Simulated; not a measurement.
# ZrSiRu (P-62m): lattice stability ahead of a resistivity run, part 3 of 4

The plan: relax ZrSiRu (P-62m), check its phonons, and, if the lattice is stable, compute its Eliashberg function and ρ(T).

DFT PBEsol, scalar-relativistic, plane waves, PAW; PAW set soft_1.

So far, highest frequency, solved or plainly interpolated (cm⁻¹): step 5 (phonons: q 1×1×2, k 3×3×4) 413. Also lowest on path (cm⁻¹): step 5 -63.8. The relaxed cell has a = 6.644, c = 3.669 Å (conventional setting).

## 6. Resistivity: q 1×1×2, k 3×3×4, scattering 8×8×8

The cheapest meshes give a first estimate and the cost of a run.

The input, input.yaml:

```yaml
crystal:
  lattice:
    - [6.6438686308, 0.0, 0.0]
    - [-3.3219343154, 5.7537590137, 0.0]
    - [0.0, 0.0, 3.6690638014]
  atoms:
    - { symbol: Zr, position: [0.5851980652, 0.0, 0.5] }
    - { symbol: Zr, position: [0.4148019348, 0.4148019348, 0.5] }
    - { symbol: Zr, position: [0.0, 0.5851980652, 0.5] }
    - { symbol: Si, position: [0.0, 0.0, 0.5] }
    - { symbol: Si, position: [0.3333333333, 0.6666666667, 0.0] }
    - { symbol: Si, position: [0.6666666667, 0.3333333333, 0.0] }
    - { symbol: Ru, position: [0.2441908921, 0.0, 0.0] }
    - { symbol: Ru, position: [0.7558091079, 0.7558091079, 0.0] }
    - { symbol: Ru, position: [0.0, 0.2441908921, 0.0] }
kpoints:
  mp_grid: { grid: [3, 3, 4] }
hamiltonian:
  xc: pbesol
  pseudopotentials: { kind: paw, paw: { folder: soft_1 }, xc_functional: pbe }
scf:
  occupations: { method: methfessel_paxton, width: 0.2 }
output:
  eigenvalues: true
phonons:
  method: dfpt
  qmesh: [1, 1, 2]
  temperatures: { t_max: 1000, t_step: 50 }
  qpath:
    path:
      - [[0.0, 0.0, 0.0], [0.5, 0.0, 0.0], [0.33333333, 0.33333333, 0.0], [0.0, 0.0, 0.0], [0.0, 0.0, 0.5], [0.5, 0.0, 0.5], [0.33333333, 0.33333333, 0.5], [0.0, 0.0, 0.5]]
      - [[0.5, 0.0, 0.5], [0.5, 0.0, 0.0]]
      - [[0.33333333, 0.33333333, 0.5], [0.33333333, 0.33333333, 0.0]]
    npoints: 10
  electrical_resistivity:
    mesh: [8, 8, 8]
    temperatures: [20.0, 50.0, 80.0, 100.0, 150.0, 200.0, 273.0, 300.0, 400.0, 500.0, 600.0, 800.0]
  superconductivity: { mesh: [8, 8, 8], eliashberg_equations: false }
  electron_occupations: "off"
```

Run with:

```
> dft run input.yaml --threads 8 --pin off --max-ram 20480MiB --backend cpu --events-out ev --progress --plain --runs-dir out
```

Output:

```text
[the first part of the log is left out]
  E_local      = -7111.325448  (includes V_loc(G=0)·N_el)
  E_nonlocal   = 1541.551119
  E_hartree    = 2538.367636
  E_xc         = -1146.333060
  E_vxc        = -1347.607789  (∫ρ·V_xc dr)
  E_paw        = -20545.043159  (= ΣΔE_a)
  E_vpaw       = -1154.576949  (= ΣTr[D̂ρ^β])
  E_aug_tail   = 0.001982  (compensation charges beyond the density's cutoff)
  E_ewald      = -9456.013483
  E_core_change = 1.351735  (= ΣΔE_core)
  E_smearing   = -0.020101  (= −TS)
  E_closure    = -0.000000  (closes the sum)
  Σ components = -31709.098603   (vs F -31709.098603, Δ=0.00e0)
--- Band table (eV; the first three rows and the last of 9) ---
  k-point 0: bands = ["-55.6130", "-55.5867", "-55.5867", "-31.8145", "-31.7860", "-31.7860", "-25.9095", "-25.7335", "-25.7335", "-25.6091", "-25.6091", "-25.5714", "-25.5601", "-25.5266", "-25.5266", "-10.1250", "-10.0146", "-10.0146", "-9.8958", "-9.8827", "-9.8557", "-9.8557", "-9.7715", "-9.7715", "6.4960", "8.1169", "9.1797", "11.7901", "11.7901", "12.1393", "12.2313", "12.2313", "12.6558", "13.4049", "13.4049", "13.4861", "14.2376", "14.2376", "14.2670", "14.4322", "14.4322", "14.9229", "14.9229", "15.2564", "15.2564", "16.6373", "17.0514", "17.0514", "17.1399", "17.3878", "17.4027", "17.9911", "17.9911", "18.6013", "18.6013", "19.1678", "19.3721", "19.7895"]
  k-point 1: bands = ["-55.6126", "-55.5863", "-55.5863", "-31.8104", "-31.7805", "-31.7805", "-25.9081", "-25.7347", "-25.7347", "-25.6080", "-25.6080", "-25.5704", "-25.5695", "-25.5377", "-25.5377", "-10.1097", "-10.0023", "-10.0023", "-9.9958", "-9.9355", "-9.9355", "-9.8783", "-9.7641", "-9.7641", "7.2041", "8.4300", "8.8630", "11.9520", "12.2806", "12.2806", "12.4567", "12.6141", "12.6141", "13.3504", "13.3504", "13.6779", "13.9350", "13.9350", "14.0021", "14.0021", "14.0188", "14.9115", "14.9115", "15.2641", "15.8018", "15.8018", "16.3337", "17.5309", "17.6172", "17.6500", "17.6500", "17.9780", "17.9780", "18.5969", "18.5969", "18.6431", "19.0620", "19.0620"]
  k-point 2: bands = ["-55.6122", "-55.5859", "-55.5859", "-31.8063", "-31.7749", "-31.7749", "-25.9068", "-25.7359", "-25.7359", "-25.6069", "-25.6069", "-25.5789", "-25.5693", "-25.5487", "-25.5487", "-10.0944", "-10.0934", "-10.0141", "-10.0141", "-9.9898", "-9.9898", "-9.8739", "-9.7567", "-9.7567", "8.1937", "8.5736", "8.8180", "11.5025", "11.7611", "12.4624", "12.4624", "12.5243", "12.5243", "13.1929", "13.1929", "13.8666", "13.9540", "14.4945", "14.4945", "14.5701", "14.5701", "15.4219", "15.4219", "15.4801", "15.7071", "15.8098", "15.9645", "15.9645", "16.4429", "16.4429", "17.5140", "18.2831", "18.2831", "18.4910", "18.4910", "19.3338", "19.3338", "19.6839"]
  k-point 8: bands = ["-55.6121", "-55.5859", "-55.5859", "-31.7903", "-31.7903", "-31.7756", "-25.9061", "-25.7347", "-25.7347", "-25.6090", "-25.6090", "-25.5834", "-25.5681", "-25.5464", "-25.5464", "-10.0496", "-10.0496", "-10.0220", "-10.0058", "-10.0058", "-9.9533", "-9.8514", "-9.8514", "-9.7981", "8.1802", "8.7471", "8.7471", "10.7826", "11.9468", "11.9468", "13.0068", "13.0784", "13.0784", "13.4644", "13.4644", "13.5847", "14.2196", "14.4680", "14.4680", "14.6740", "14.7888", "14.7888", "14.9910", "15.0805", "15.0805", "15.6090", "15.6090", "15.9287", "16.2641", "16.2641", "17.4218", "18.8530", "19.3114", "19.3850", "19.3850", "19.4727", "19.4727", "20.3525"]
--- Phonons (Γ-DFPT): 10 representative perturbations + reference (Σ response iterations 65) ---
  ASR residual: 1.988e-5 → 0.000e0 eV/Å²; symmetrization residual: 1.353e-7 eV/Å²
  ASR residual per site (eV/Å²): 1.50e-5 1.50e-5 1.50e-5 9.63e-6 8.53e-6 8.53e-6 1.99e-5 1.99e-5 1.99e-5
  Γ frequencies (cm⁻¹): 0.00 0.00 0.00 102.00 138.42 138.42 148.73 148.73 169.25 176.72 176.72 179.76 182.04 182.04 215.50 215.50 217.22 249.99 341.17 358.91 359.25 359.25 370.06 370.06 388.45 388.45 399.68
--- Phonons (arbitrary-q DFPT): 2 irreducible q on the 1×1×2 mesh ---
  q = [0.0000, 0.0000, 0.0000] (star 1, of the zone-centre solve; hermiticity 1.54e-8, symmetrization 1.15e-12): -0.00 -0.00 -0.00 102.00 138.42 138.42 148.73 148.73 169.25 176.72 176.72 179.76 182.04 182.04 215.50 215.50 217.22 249.99 341.17 358.91 359.25 359.25 370.06 370.06 388.45 388.45 399.68
  q = [0.0000, 0.0000, -0.5000] (star 1, 10 solved perturbations in 138 linear systems a pass and spin channel, the states on 9 of 36 k-point pairs; hermiticity 2.28e-8, symmetrization 1.02e-12): 53.38 53.38 100.49 121.45 121.45 143.83 143.83 147.34 152.35 152.35 154.05 170.62 189.41 196.30 196.30 218.36 218.36 241.75 352.68 352.68 359.61 359.61 371.22 386.52 386.52 397.50 412.04
  sum rule: each row above includes the acoustic sum rule's correction from the zone centre's row sums; it moved no ω² by more than (0.31 cm⁻¹)²
  mesh force constants: q→R imaginary residual 0.00e0; ASR residual 1.988e-5 → 0.000e0 eV/Å²; symmetrization residual 1.421e-14 eV/Å²
  interpolated dispersion: 93 rows × 27 modes
  density of states and harmonic sums: on the 11×11×18 q-mesh, interpolated from the force constants of a 1×1×2 supercell (no non-analytic term)
  largest difference from the sums on the solved wave vectors: F 2.52e-1 eV, S 3.55e-4 and C_V 1.02e-4 eV/K
  zero-point energy: 0.380279 eV/cell   skipped modes (ω ≤ 0): 52, of them read as no rigid motion or as one in doubt: 49 (3.113e-1 modes/cell left out, lowest -62.88 cm⁻¹)   left out of the sums: 1.16e-2 of the cell's modes: C_V's classical limit lies that fraction below 3 k_B per atom; for a crystal, a wire or a layer, F and S can be off by more, and a phonons.interpolated_qmesh denser along its periods is the remedy for the sampling
Error: electrical resistivity: the mode of lowest frequency at the wavevector [0.0000, -0.5000, -0.5000] is imaginary, -63.76 cm⁻¹ (written negative): every mode at the wavevectors of the force constants' own supercell is real, and this one is interpolated between them; take force constants of more repeats (phonons.supercell, under dfpt phonons.qmesh), or, with a block electrical_resistivity or superconductivity, name a file of force constants under which the crystal is stable (phonons.electron_phonon_force_constants)
The harmonic force constants that this run solved are whole in <dir>
```

The job ended after 75 s (8 threads of Intel Xeon at 2.70GHz, shared host; peak memory 2.7 GiB).

The run ended with an error.

The program's message: “electrical resistivity: the mode of lowest frequency at the wavevector [0.0000, -0.5000, -0.5000] is imaginary, -63.76 cm⁻¹ (written negative): every mode at the wavevectors of the force constants' ow …”

The run stops because a mode is imaginary on the scattering mesh, where no scattering rate is defined; denser k meshes, other smearings and, between solved wavevectors, finer q meshes show whether the instability is real.

## 7. Coupling and resistivity: q 1×1×2, k 4×4×6, scattering 8×8×8

The next rung changes the k mesh of the density and its response.

input.yaml, as its differences from that of step 6:

```diff
@@ -16,3 +16,3 @@
 kpoints:
-  mp_grid: { grid: [3, 3, 4] }
+  mp_grid: { grid: [4, 4, 6] }
 hamiltonian:
@@ -37,3 +37,2 @@
     temperatures: [20.0, 50.0, 80.0, 100.0, 150.0, 200.0, 273.0, 300.0, 400.0, 500.0, 600.0, 800.0]
-  superconductivity: { mesh: [8, 8, 8], eliashberg_equations: false }
-  electron_occupations: "off"
+  superconductivity: { mesh: [8, 8, 8] }
```

Output:

```text
[the first part of the log is left out]
  E_local      = -7110.744002  (includes V_loc(G=0)·N_el)
  E_nonlocal   = 1541.434305
  E_hartree    = 2537.906833
  E_xc         = -1146.380921
  E_vxc        = -1347.662705  (∫ρ·V_xc dr)
  E_paw        = -20544.985633  (= ΣΔE_a)
  E_vpaw       = -1154.468294  (= ΣTr[D̂ρ^β])
  E_aug_tail   = 0.001983  (compensation charges beyond the density's cutoff)
  E_ewald      = -9456.013483
  E_core_change = 1.351735  (= ΣΔE_core)
  E_smearing   = 0.009090  (= −TS)
  E_closure    = 0.000000  (closes the sum)
  Σ components = -31708.975926   (vs F -31708.975926, Δ=0.00e0)
--- Band table (eV; the first three rows and the last of 16) ---
  k-point 0: bands = ["-55.6286", "-55.6023", "-55.6023", "-31.8115", "-31.7831", "-31.7831", "-25.9132", "-25.7410", "-25.7410", "-25.6183", "-25.6183", "-25.5876", "-25.5843", "-25.5542", "-25.5542", "-10.1215", "-10.0093", "-10.0093", "-9.8960", "-9.8768", "-9.8559", "-9.8559", "-9.7679", "-9.7679", "6.4997", "8.1200", "9.1886", "11.7898", "11.7898", "12.1406", "12.2228", "12.2228", "12.6495", "13.3985", "13.3985", "13.4859", "14.2306", "14.2306", "14.2642", "14.4190", "14.4190", "14.9206", "14.9206", "15.2572", "15.2572", "16.6340", "17.0508", "17.0508", "17.1509", "17.3786", "17.4034", "17.9900", "17.9900", "18.6004", "18.6004", "19.1700", "19.3723", "19.7900"]
  k-point 1: bands = ["-55.6284", "-55.6021", "-55.6021", "-31.8095", "-31.7803", "-31.7803", "-25.9125", "-25.7416", "-25.7416", "-25.6177", "-25.6177", "-25.5923", "-25.5838", "-25.5597", "-25.5597", "-10.1139", "-10.0031", "-10.0031", "-9.9463", "-9.8960", "-9.8960", "-9.8745", "-9.7642", "-9.7642", "6.8318", "8.2733", "9.0259", "12.0456", "12.0456", "12.0511", "12.4704", "12.4704", "12.6036", "13.4932", "13.4932", "13.5837", "13.8068", "13.8068", "14.0782", "14.0782", "14.1486", "14.9129", "14.9129", "15.6859", "15.6902", "15.6902", "16.6999", "17.4725", "17.4725", "17.5274", "17.7405", "17.9007", "17.9007", "18.6140", "18.6140", "18.8067", "19.3322", "19.3322"]
  k-point 2: bands = ["-55.6280", "-55.6017", "-55.6017", "-31.8054", "-31.7747", "-31.7747", "-25.9112", "-25.7428", "-25.7428", "-25.6166", "-25.6166", "-25.6017", "-25.5828", "-25.5707", "-25.5707", "-10.0987", "-10.0451", "-9.9909", "-9.9909", "-9.9750", "-9.9750", "-9.8702", "-9.7568", "-9.7568", "7.6483", "8.6064", "8.7230", "11.8515", "12.1347", "12.4641", "12.4641", "12.5822", "12.5822", "13.2010", "13.2010", "13.7750", "13.9266", "14.1752", "14.1752", "14.2887", "14.2887", "14.8554", "14.8554", "15.0958", "15.9037", "15.9037", "16.0411", "16.9216", "17.2162", "17.2162", "17.5222", "18.3905", "18.3905", "18.5797", "18.5797", "18.9135", "18.9135", "19.0128"]
  k-point 15: bands = ["-55.6277", "-55.6015", "-55.6015", "-31.7926", "-31.7822", "-31.7725", "-25.9099", "-25.7429", "-25.7419", "-25.6184", "-25.6175", "-25.6104", "-25.5811", "-25.5747", "-25.5737", "-10.0632", "-10.0380", "-10.0332", "-10.0207", "-9.9821", "-9.9311", "-9.8891", "-9.8194", "-9.7830", "8.1820", "8.6624", "8.8381", "10.8611", "11.7765", "12.1094", "12.8696", "13.0650", "13.1090", "13.2010", "13.5723", "13.6960", "14.2396", "14.4784", "14.5025", "14.5324", "14.8840", "14.8858", "14.8976", "14.9714", "15.4048", "15.5810", "15.6489", "15.8510", "16.1957", "16.2703", "17.4445", "18.6573", "19.0072", "19.2811", "19.4789", "19.4973", "19.6048", "20.3171"]
--- Phonons (Γ-DFPT): 10 representative perturbations + reference (Σ response iterations 46) ---
  ASR residual: 8.690e-6 → 0.000e0 eV/Å²; symmetrization residual: 8.492e-7 eV/Å²
  ASR residual per site (eV/Å²): 7.47e-6 7.47e-6 7.47e-6 8.69e-6 7.81e-6 7.81e-6 5.53e-6 5.53e-6 5.53e-6
  Γ frequencies (cm⁻¹): 0.00 0.00 0.00 101.37 134.88 134.88 151.50 151.50 166.01 174.50 174.50 177.36 181.40 181.40 214.88 214.88 216.48 244.71 334.96 347.83 347.83 361.72 361.72 363.57 379.27 379.27 398.97
--- Phonons (arbitrary-q DFPT): 2 irreducible q on the 1×1×2 mesh ---
  q = [0.0000, 0.0000, 0.0000] (star 1, of the zone-centre solve; hermiticity 1.00e-7, symmetrization 1.56e-9): -0.00 -0.00 0.00 101.37 134.88 134.88 151.50 151.50 166.01 174.50 174.50 177.36 181.40 181.40 214.88 214.88 216.48 244.71 334.96 347.83 347.83 361.72 361.72 363.57 379.27 379.27 398.97
  q = [0.0000, 0.0000, -0.5000] (star 1, 10 solved perturbations in 268 linear systems a pass and spin channel, the states on 40 of 96 k-point pairs; hermiticity 1.06e-7, symmetrization 1.17e-9): 11.42 11.42 118.94 118.94 131.59 143.76 143.76 144.75 152.62 153.85 153.85 170.67 189.49 195.43 195.43 216.57 216.57 236.51 353.18 353.18 357.40 357.40 374.07 385.45 385.45 395.64 417.52
  sum rule: each row above includes the acoustic sum rule's correction from the zone centre's row sums; it moved no ω² by more than (0.29 cm⁻¹)²
  mesh force constants: q→R imaginary residual 0.00e0; ASR residual 8.690e-6 → 0.000e0 eV/Å²; symmetrization residual 1.243e-14 eV/Å²
  interpolated dispersion: 93 rows × 27 modes
  density of states and harmonic sums: on the 11×11×18 q-mesh, interpolated from the force constants of a 1×1×2 supercell (no non-analytic term)
  largest difference from the sums on the solved wave vectors: F 8.02e-2 eV, S 1.68e-4 and C_V 8.76e-5 eV/K
  zero-point energy: 0.377319 eV/cell   skipped modes (ω ≤ 0): 81, of them read as no rigid motion or as one in doubt: 78 (4.821e-1 modes/cell left out, lowest -67.95 cm⁻¹)   left out of the sums: 1.79e-2 of the cell's modes: C_V's classical limit lies that fraction below 3 k_B per atom; for a crystal, a wire or a layer, F and S can be off by more, and a phonons.interpolated_qmesh denser along its periods is the remedy for the sampling
Error: electrical resistivity: the mode of lowest frequency at the wavevector [0.0000, -0.5000, -0.5000] is imaginary, -68.59 cm⁻¹ (written negative): every mode at the wavevectors of the force constants' own supercell is real, and this one is interpolated between them; take force constants of more repeats (phonons.supercell, under dfpt phonons.qmesh), or, with a block electrical_resistivity or superconductivity, name a file of force constants under which the crystal is stable (phonons.electron_phonon_force_constants)
The harmonic force constants that this run solved are whole in <dir>
```

Run time: 2.3 min. Hardware: 8 threads; peak memory 1.5 GiB.

The run ended with an error.

The program's message: “electrical resistivity: the mode of lowest frequency at the wavevector [0.0000, -0.5000, -0.5000] is imaginary, -68.59 cm⁻¹ (written negative): every mode at the wavevectors of the force constants' ow …”

The run stops because a mode is imaginary on the scattering mesh, where no scattering rate is defined; denser k meshes, other smearings and, between solved wavevectors, finer q meshes show whether the instability is real.

[end of part 3 of 4]

[Logs are printed without paths, hosts, clocks, repeated set-up lines and the standing remarks that a program may print on its own settings, such as how far it seeks lower states.]

[Hosts, paths, dates, database ids (printed as entryN), source tags and the programs' standing remarks are cut or masked in the printed files.]
